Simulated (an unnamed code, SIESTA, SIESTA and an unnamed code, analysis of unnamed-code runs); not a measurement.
**K2TiF6 (P-3m1):V_K, a ladder of methods on one cell (SIESTA and the unnamed code)**

Question: at which Fermi levels does V_K in K2TiF6 (P-3m1) change its charge, and how much of the answer depends on the basis, the k-points and the program? The model is a cell of 54 host atoms with 1 K taken out.

Calculated with SIESTA and the unnamed code; SIESTA numerical-orbital DFT, PBEsol, DZP basis, PseudoDojo 0.4.1 potentials converted to PSML; charged supercells in a uniform background, point-charge correction with alignment at far sites.

**1. Starting point**

The cell holds 53 atoms: 11 K, 6 Ti and 36 F. Its edges and angles: a = 9.909 Å, b = 9.928 Å, c = 8.778 Å, α = 90.0°, β = 90.0°, γ = 120.1°. It derives from K2TiF6 (space group P-3m1). Nearest the centre at fractional (0.667, 0.667, 0.638): F44 at 2.78 Å, F37 at 2.78 Å, F41 at 2.78 Å, F18 at 2.85 Å, F11 at 2.85 Å, F15 at 2.85 Å, F51 at 2.87 Å, F52 at 2.87 Å.

Coordinates:

```xyz
53
Lattice="8.5870 4.9453 0.0011 -8.5977 4.9639 -0.0023 0.0018 -0.0011 8.7783" Properties=species:S:1:pos:R:3 pbc="T T T"
K    -5.7315    3.3091    3.1751
K    -0.0032    3.3029    3.1762
K     5.7250    3.2967    3.1773
K    -2.8654    1.6543    1.2118
K     2.8629    1.6481    1.2129
K    -0.0066    6.6058    1.2118
Ti    0.0000    0.0000    0.0000
Ti   -2.8695    4.9577   -0.0011
Ti    2.8588    4.9515    0.0000
F     1.3422    0.7724    3.3626
F    -1.5273    5.7301    3.3615
F     4.2009    5.7239    3.3626
F    -1.3386    0.7729    3.3601
F    -4.2081    5.7306    3.3590
F     1.5201    5.7244    3.3601
F    -2.8673    3.4092    3.3615
F     2.8610    3.4030    3.3626
F    -0.0085    8.3607    3.3615
F    -0.0013    1.5480    1.0265
F    -2.8708    6.5057    1.0254
F     2.8575    6.4995    1.0265
F    -4.2107    4.1848    1.0254
F     1.5175    4.1786    1.0265
F     7.2458    4.1724    1.0277
F    -7.2582    4.1905    1.0267
F    -1.5299    4.1843    1.0279
F     4.1983    4.1781    1.0290
K    -5.7305    3.3085    7.5642
K    -0.0023    3.3023    7.5653
K     5.7260    3.2961    7.5665
K    -2.8644    1.6538    5.6009
K     2.8638    1.6476    5.6021
Ti    0.0009   -0.0005    4.3891
Ti   -2.8686    4.9572    4.3880
Ti    2.8597    4.9510    4.3891
F     1.3431    0.7718    7.7517
F    -1.5264    5.7295    7.7506
F     4.2018    5.7233    7.7517
F    -1.3377    0.7723    7.7493
F    -4.2072    5.7300    7.7481
F     1.5210    5.7238    7.7493
F    -2.8664    3.4087    7.7506
F     2.8619    3.4025    7.7517
F    -0.0076    8.3602    7.7506
F    -0.0004    1.5475    5.4157
F    -2.8699    6.5052    5.4145
F     2.8584    6.4990    5.4157
F    -4.2098    4.1843    5.4145
F     1.5184    4.1781    5.4157
F     7.2467    4.1719    5.4168
F    -7.2573    4.1900    5.4159
F    -1.5290    4.1838    5.4170
F     4.1992    4.1776    5.4181
```

Known beforehand: the electronic dielectric constant, (2.35, 2.35, 2.30), and the static one, (9.46, 9.46, 10.69), computed on the host (DFPT, PBEsol (unnamed code)).

The cell's shortest repeat is 8.8 Å.

**2. The host's cell**

The cell is relaxed in the program that runs the defects, since a lattice taken from elsewhere would leave a stress that the defect's energy picks up.

host.fdf

```
SystemName                      K2TiF6
SystemLabel                     host
NumberOfSpecies                 3
NumberOfAtoms                   9
%block ChemicalSpeciesLabel
  1   19 K
  2   22 Ti
  3    9 F
%endblock ChemicalSpeciesLabel
LatticeConstant                 1.0 Ang
%block LatticeVectors
     5.711400925     0.000000000     0.000000000
    -2.855700462     4.946218292     0.000000000
     0.000000000     0.000000000     4.635397877
%endblock LatticeVectors
AtomicCoordinatesFormat         Fractional
%block AtomicCoordinatesAndAtomicSpecies
     0.333333333     0.666666667     0.699812129  1
     0.666666667     0.333333333     0.300187871  1
     0.000000000     0.000000000     0.000000000  2
     0.314142464     0.157071232     0.774554128  3
     0.842928768     0.157071232     0.774554128  3
     0.842928768     0.685857536     0.774554128  3
     0.157071232     0.314142464     0.225445872  3
     0.685857536     0.842928768     0.225445872  3
     0.157071232     0.842928768     0.225445872  3
%endblock AtomicCoordinatesAndAtomicSpecies
%block kgrid.MonkhorstPack
    5   0   0  0.00
    0   5   0  0.00
    0   0   5  0.00
%endblock kgrid.MonkhorstPack
XC.Functional                   GGA
XC.Authors                      PBEsol
PAO.BasisSize                   DZP
PAO.EnergyShift                 0.02 Ry
Mesh.Cutoff                     300 Ry
OccupationFunction              FD
ElectronicTemperature           0.01 eV
MaxSCFIterations                150
SCF.MustConverge                true
SCF.Mixer.Method                Pulay
SCF.Mixer.Weight                0.2
SCF.Mixer.History               10
SCF.DM.Tolerance                1.0e-4
SCF.H.Tolerance                 1.0e-3 eV
WriteForces                     true
Charge.Mulliken                 end
Diag.ParallelOverK              true
MD.TypeOfRun                    Broyden
MD.Steps                        90
MD.MaxForceTol                  0.01 eV/Ang
MD.MaxDispl                     0.15 Ang
WriteCoorStep                   true
AtomCoorFormatOut               Fractional
MD.VariableCell                 true
MD.MaxStressTol                 0.1 GPa
```

On the command line:

```bash
OMP_NUM_THREADS=1 mpirun -n 4 siesta host.fdf > host.out
```

What it wrote:

```text
Version         : 5.4.2

                           ***********************
                           *  WELCOME TO SIESTA  *
                           ***********************

[...]
reinit: Reading from file host.fdf

reinit: -----------------------------------------------------------------------
reinit: System Name: K2TiF6
reinit: -----------------------------------------------------------------------
reinit: System Label: host
reinit: -----------------------------------------------------------------------

initatom: Reading input for the pseudopotentials and atomic orbitals ----------
Species number:   1 Atomic number:   19 Label: K
Species number:   2 Atomic number:   22 Label: Ti
Species number:   3 Atomic number:    9 Label: F

[... pseudopotential checks and orbital generation ...]

prinput: Basis input

PAO.BasisType split

%block ChemicalSpeciesLabel
    1   19 K                       # Species index, atomic number, species label
    2   22 Ti                      # Species index, atomic number, species label
    3    9 F                       # Species index, atomic number, species label
%endblock ChemicalSpeciesLabel

%block PAO.Basis                 # Define Basis set
# WARNING: This information might be incomplete!
K                     4                    # Species label, number of l-shells
 n=3   0   1                         # n, l, Nzeta
   3.247
   1.000
 n=4   0   2                         # n, l, Nzeta
   9.041      7.167
   1.000      1.000
 n=3   1   1                         # n, l, Nzeta
   3.737
[...]
Ti                    5                    # Species label, number of l-shells
[...]
6.913      5.339
[...]
6.913
   1.000
 n=3   2   2                         # n, l, Nzeta
[...]
F                     2                    # Species label, number of l-shells
 n=2   0   2                         # n, l, Nzeta
[...]
n=2   1   2 P   1                   # n, l, Nzeta, Polarization, NzetaPol
[...]
%endblock PAO.Basis

prinput: ----------------------------------------------------------------------

coor:   Atomic-coordinates input format  =     Fractional

[...]
siesta: System type = bulk

initatomlists: Number of atoms, orbitals, and projectors:      9   115   132

[... echo of the settings ...]

siesta: k-grid: Number of k-points = 63
siesta: k-points from Monkhorst-Pack grid
siesta: k-cutoff (effective) =    11.588 Ang
siesta: k-point supercell and displacements
siesta: k-grid:     5     0     0      0.000
siesta: k-grid:     0     5     0      0.000
siesta: k-grid:     0     0     5      0.000

diag: Algorithm                                     = D&C
diag: Absolute tolerance                            =  0.100E-15
diag: Orthogonalization factor                      =  0.100E-05

[...]
scf:    3    -7261.105778    -7261.105760    -7261.105760  0.000583 -5.194838  0.002952
   scf:    4    -7261.105762    -7261.105761    -7261.105761  0.000068 -5.194653  0.000787

SCF Convergence by DM+H criterion
max |DM_out - DM_in|         :     0.0000683751
max |H_out - H_in|      (eV) :     0.0007873754
SCF cycle converged after 4 iterations

Using DM_out to compute the final energy and forces

siesta: E_KS(eV) =            -7261.1058

siesta: Atomic forces (eV/Ang):
[...]
8    0.003741    0.002052    0.006568
     9   -0.002752    0.001590    0.003847
   Tot    0.000003   -0.000002    0.000003
   Max    0.008014
   Res    0.004060    sqrt( Sum f_i^2 / 3N )
   Max    0.008014    constrained

Stress tensor Voigt[x,y,z,yz,xz,xy] (kbar):        0.14       -0.59        0.45       -0.03        0.04       -0.63
(Free)E + p*V (eV/cell)    -7261.1059
Target enthalpy (eV/cell)    -7261.1058

siesta: Stress tensor (static) (eV/Ang**3):
[...]
siesta: Pressure (static):         -0.00135965  kBar

siesta: Stress tensor (total) (eV/Ang**3):
[...]
siesta: Pressure (total):         -0.00135965  kBar

outcoor: Relaxed atomic coordinates (fractional):
    0.33329856    0.66670142    0.72373753   1       1  K
    0.66670143    0.33329860    0.27626244   1       2  K
    0.00000005   -0.00000015    0.00000004   2       3  Ti
[...]
0.68754098    0.84373864    0.23392075   3       8  F
    0.15577949    0.84422046    0.23436323   3       9  F

outcell: Unit cell vectors (Ang):
[...]
-2.869495    4.957709   -0.001136
        0.000922   -0.000532    4.389134

outcell: Cell vector modules (Ang)   :    5.728252    5.728252    4.389134
outcell: Cell angles (23,13,12) (deg):     90.0234     89.9766    120.1241
outcell: Cell volume (Ang**3)        :    124.5689

[...]
siesta: Final energy (eV):
siesta:  Band Struct. =   -1409.002971
siesta:       Kinetic =    3853.544622
siesta:       Hartree =    2213.448256
[...]
siesta:         Exch. =   -1370.850553
siesta:         Corr. =    -101.471691
[...]
siesta:   Exch.-corr. =   -1472.322244
siesta:  Ion-electron =   -8092.974506
siesta:       Ion-ion =   -3762.801889
[...]
siesta:         Total =   -7261.105761
siesta:         Fermi =      -5.194653

siesta: Stress tensor (static) (eV/Ang**3):
siesta:     0.000089   -0.000395    0.000027
siesta:    -0.000395   -0.000367   -0.000016
siesta:     0.000027   -0.000016    0.000280

siesta: Constrained stress tensor (static) (eV/Ang**3):
siesta:     0.000089   -0.000395    0.000027
siesta:    -0.000395   -0.000367   -0.000016
siesta:     0.000027   -0.000016    0.000280

siesta: Cell volume =        124.568855 Ang**3

siesta: Pressure (static):
siesta:                Solid            Molecule  Units
siesta:          -0.00000001          0.00000084  Ry/Bohr**3
siesta:          -0.00000085          0.00007719  eV/Ang**3
siesta:          -0.00135965          0.12367590  kBar

[...]
mulliken: Qtot =       72.000

Mulliken Atomic Populations:
Atom #   charge [q] valence [e]  Species
     1     0.160047    8.839953  K
     2     0.160047    8.839953  K
     3     0.753430   11.246570  Ti
     4    -0.178851    7.178851  F
     5    -0.179060    7.179060  F
     6    -0.178851    7.178851  F
     7    -0.178851    7.178851  F
     8    -0.178851    7.178851  F
     9    -0.179060    7.179060  F
 Total     0.000000

Job completed
```

Elapsed: 64 s, on 4 MPI ranks of Arm Neoverse V2, shared host; peak memory 0.84 GiB; 4.2 min of CPU time.

The volume went from 130.95 to 124.57 Å³ (-4.9 %) in 17 steps.

The relaxation ends with a largest force of 0.0087 eV/Å.

**3. Is the host at rest in this supercell?**

The defect-free supercell is relaxed from atoms displaced by 0.05 Å at random. If the crystal tilts or distorts on its own, that energy would otherwise be counted to the defect.

host.fdf

```
SystemName                      K2TiF6
SystemLabel                     host
NumberOfSpecies                 3
NumberOfAtoms                   54
%block ChemicalSpeciesLabel
  1   19 K
  2   22 Ti
  3    9 F
%endblock ChemicalSpeciesLabel
LatticeConstant                 1.0 Ang
%block LatticeVectors
     8.587003000     4.945307000     0.001136000
    -8.597744000     4.963910000    -0.002272000
     0.001844000    -0.001064000     8.778268000
%endblock LatticeVectors
AtomicCoordinatesFormat         Fractional
%block AtomicCoordinatesAndAtomicSpecies
     0.003581443     0.664790783     0.360230730  1
     0.331350100     0.335654147     0.365736729  1
     0.665637215    -0.004757936     0.364698995  1
    -0.000605609     0.328869479     0.141340860  1
[... 44 atom lines left out ...]
     0.172363053     0.664674294     0.613660905  3
     0.511313097     0.329319491     0.614403621  3
     0.840413535     0.002374410     0.617723571  3
     0.002099968     0.840692776     0.618375152  3
     0.337529176     0.514157333     0.620908056  3
     0.670642170     0.178198252     0.613301622  3
%endblock AtomicCoordinatesAndAtomicSpecies
%block kgrid.MonkhorstPack
    1   0   0  0.25
    0   1   0  0.25
    0   0   1  0.25
%endblock kgrid.MonkhorstPack
XC.Functional                   GGA
XC.Authors                      PBEsol
PAO.BasisSize                   DZP
PAO.EnergyShift                 0.02 Ry
Mesh.Cutoff                     300 Ry
OccupationFunction              FD
ElectronicTemperature           0.01 eV
MaxSCFIterations                150
SCF.MustConverge                true
SCF.Mixer.Method                Pulay
SCF.Mixer.Weight                0.2
SCF.Mixer.History               10
SCF.DM.Tolerance                3.0e-4
SCF.H.Tolerance                 3.0e-3 eV
WriteForces                     true
Charge.Mulliken                 end
MD.TypeOfRun                    Broyden
MD.Steps                        90
MD.MaxForceTol                  0.02 eV/Ang
MD.MaxDispl                     0.15 Ang
WriteCoorStep                   true
AtomCoorFormatOut               Fractional
```

What it wrote:

```text
Version         : 5.4.2

                           ***********************
                           *  WELCOME TO SIESTA  *
                           ***********************

[...]
reinit: Reading from file host.fdf

reinit: -----------------------------------------------------------------------
reinit: System Name: K2TiF6
reinit: -----------------------------------------------------------------------
reinit: System Label: host
reinit: -----------------------------------------------------------------------

initatom: Reading input for the pseudopotentials and atomic orbitals ----------
Species number:   1 Atomic number:   19 Label: K
Species number:   2 Atomic number:   22 Label: Ti
Species number:   3 Atomic number:    9 Label: F

[... pseudopotential checks and orbital generation ...]

prinput: Basis input

PAO.BasisType split

%block ChemicalSpeciesLabel
    1   19 K                       # Species index, atomic number, species label
    2   22 Ti                      # Species index, atomic number, species label
    3    9 F                       # Species index, atomic number, species label
[...]
siesta:         Total =  -43566.750465
siesta:         Fermi =      -3.850825

siesta: Stress tensor (static) (eV/Ang**3):
siesta:     0.002455   -0.000273    0.000028
siesta:    -0.000273   -0.000925   -0.000085
siesta:     0.000028   -0.000085   -0.000933

siesta: Cell volume =        747.413242 Ang**3

siesta: Pressure (static):
siesta:                Solid            Molecule  Units
siesta:          -0.00000217         -0.00000282  Ry/Bohr**3
siesta:          -0.00019927         -0.00025927  eV/Ang**3
siesta:          -0.31926458         -0.41539826  kBar

[...]
mulliken: Qtot =      432.000

Mulliken Atomic Populations:
Atom #   charge [q] valence [e]  Species
     1     0.152369    8.847631  K
     2     0.152409    8.847591  K
     3     0.151710    8.848290  K
[...]
7     0.770607   11.229393  Ti
     8     0.770295   11.229705  Ti
     9     0.770340   11.229660  Ti
    10    -0.178540    7.178540  F
    11    -0.177815    7.177815  F
    12    -0.178128    7.178128  F
[...]
32     0.153175    8.846825  K
    33     0.151614    8.848386  K
    34     0.770137   11.229863  Ti
    35     0.770538   11.229462  Ti
    36     0.770604   11.229396  Ti
[...]
53    -0.178311    7.178311  F
    54    -0.178288    7.178288  F
 Total     0.000000

Job completed
```

It took 3 min on 4 MPI ranks; peak memory 1.1 GiB.

After 15 steps the atoms stand at most 0.02 Å from their symmetric sites, so the symmetric structure holds.

**4. Band edges**

Levels are counted from the valence top, which comes from the unit cell, dense mesh; the energy of the host comes from the defect-free supercell at the defects' own k-points, so that the host's part of the sampling error cancels.

host.fdf

```
SystemName                      K2TiF6
SystemLabel                     host
NumberOfSpecies                 3
NumberOfAtoms                   9
%block ChemicalSpeciesLabel
  1   19 K
  2   22 Ti
  3    9 F
%endblock ChemicalSpeciesLabel
LatticeConstant                 1.0 Ang
%block LatticeVectors
     5.728249000    -0.006201000     0.001136000
    -2.869495000     4.957709000    -0.001136000
     0.000922000    -0.000532000     4.389134000
%endblock LatticeVectors
AtomicCoordinatesFormat         Fractional
%block AtomicCoordinatesAndAtomicSpecies
     0.333298572     0.666701457     0.723737472  1
     0.666701428     0.333298543     0.276262528  1
     0.000000074    -0.000000202     0.000000000  2
     0.312458960     0.156261312     0.766079267  3
     0.844220449     0.155779278     0.765636668  3
     0.843738597     0.687540874     0.766079267  3
     0.156261302     0.312458924     0.233920505  3
     0.687541040     0.843738688     0.233920733  3
     0.155779450     0.844220520     0.234363332  3
%endblock AtomicCoordinatesAndAtomicSpecies
%block kgrid.MonkhorstPack
    8   0   0  0.00
    0   8   0  0.00
    0   0   8  0.00
%endblock kgrid.MonkhorstPack
XC.Functional                   GGA
XC.Authors                      PBEsol
PAO.BasisSize                   DZP
PAO.EnergyShift                 0.02 Ry
Mesh.Cutoff                     300 Ry
OccupationFunction              FD
ElectronicTemperature           0.01 eV
MaxSCFIterations                150
SCF.MustConverge                true
SCF.Mixer.Method                Pulay
SCF.Mixer.Weight                0.2
SCF.Mixer.History               10
SCF.DM.Tolerance                1.0e-4
SCF.H.Tolerance                 1.0e-3 eV
WriteForces                     true
Charge.Mulliken                 end
```

On the command line:

```bash
OMP_NUM_THREADS=1 siesta host.fdf > host.out
```

What it wrote:

```text
Version         : 5.4.2

                           ***********************
                           *  WELCOME TO SIESTA  *
                           ***********************

[...]
reinit: Reading from file host.fdf

reinit: -----------------------------------------------------------------------
reinit: System Name: K2TiF6
reinit: -----------------------------------------------------------------------
reinit: System Label: host
reinit: -----------------------------------------------------------------------

initatom: Reading input for the pseudopotentials and atomic orbitals ----------
Species number:   1 Atomic number:   19 Label: K
Species number:   2 Atomic number:   22 Label: Ti
Species number:   3 Atomic number:    9 Label: F

[... pseudopotential checks and orbital generation ...]

prinput: Basis input

PAO.BasisType split

%block ChemicalSpeciesLabel
    1   19 K                       # Species index, atomic number, species label
    2   22 Ti                      # Species index, atomic number, species label
    3    9 F                       # Species index, atomic number, species label
[...]
siesta:       Kinetic =    3853.551352
siesta:       Hartree =    2213.449223
siesta:         Exch. =   -1370.851282
siesta:         Corr. =    -101.471646
siesta:   Exch.-corr. =   -1472.322928
siesta:  Ion-electron =   -8092.983783
siesta:       Ion-ion =   -3762.801677
siesta:         Total =   -7261.107812
siesta:         Fermi =      -5.646102
[...]
siesta: Stress tensor (static) (eV/Ang**3):
siesta:    -0.000041   -0.000400    0.000034
siesta:    -0.000400   -0.000503   -0.000020
siesta:     0.000034   -0.000020    0.000421
[...]
siesta: Cell volume =        124.568874 Ang**3
[...]
siesta: Pressure (static):
siesta:                Solid            Molecule  Units
siesta:           0.00000045          0.00000084  Ry/Bohr**3
siesta:           0.00004086          0.00007705  eV/Ang**3
siesta:           0.06546467          0.12344821  kBar
[...]
mulliken: Qtot =       72.000

Mulliken Atomic Populations:
Atom #   charge [q] valence [e]  Species
     1     0.159712    8.840288  K
     2     0.159713    8.840287  K
     3     0.753787   11.246213  Ti
     4    -0.178799    7.178799  F
     5    -0.179008    7.179008  F
     6    -0.178800    7.178800  F
     7    -0.178799    7.178799  F
     8    -0.178799    7.178799  F
     9    -0.179007    7.179007  F
 Total     0.000000

Job completed
```

Wall time 52 s (1 MPI rank); peak memory 0.24 GiB.

The gap at this level is 4.89 eV.

Test of the sampling: at one point at (¼, ¼, ¼) the host's energy lies 2 meV an atom below its value on the primitive cell's dense mesh, close enough for the relaxations.

[end of part 1 of 4]

[Logs are printed without paths, hosts, clocks, repeated set-up lines and the standing remarks that a program may print on its own settings, such as how far it seeks lower states.]

[Hosts, paths, dates, database ids (printed as entryN), source tags and the programs' standing remarks are cut or masked in the printed files.]

[For some hosts the program warned that the k-mesh of the response run may be too coarse for force constants and the static dielectric constant; such warnings are not shown here.]

[Charge tables in the logs are Mulliken or Hirshfeld populations, whose sizes and signs can differ; where basis functions stand at a vacancy, SIESTA counts their charge against the missing atom's valence.]

[In relaxation paths of CP2K, step 0 can be the structure after the first move, since the trajectory file begins there, and the last row can be the final structure solved once more.]
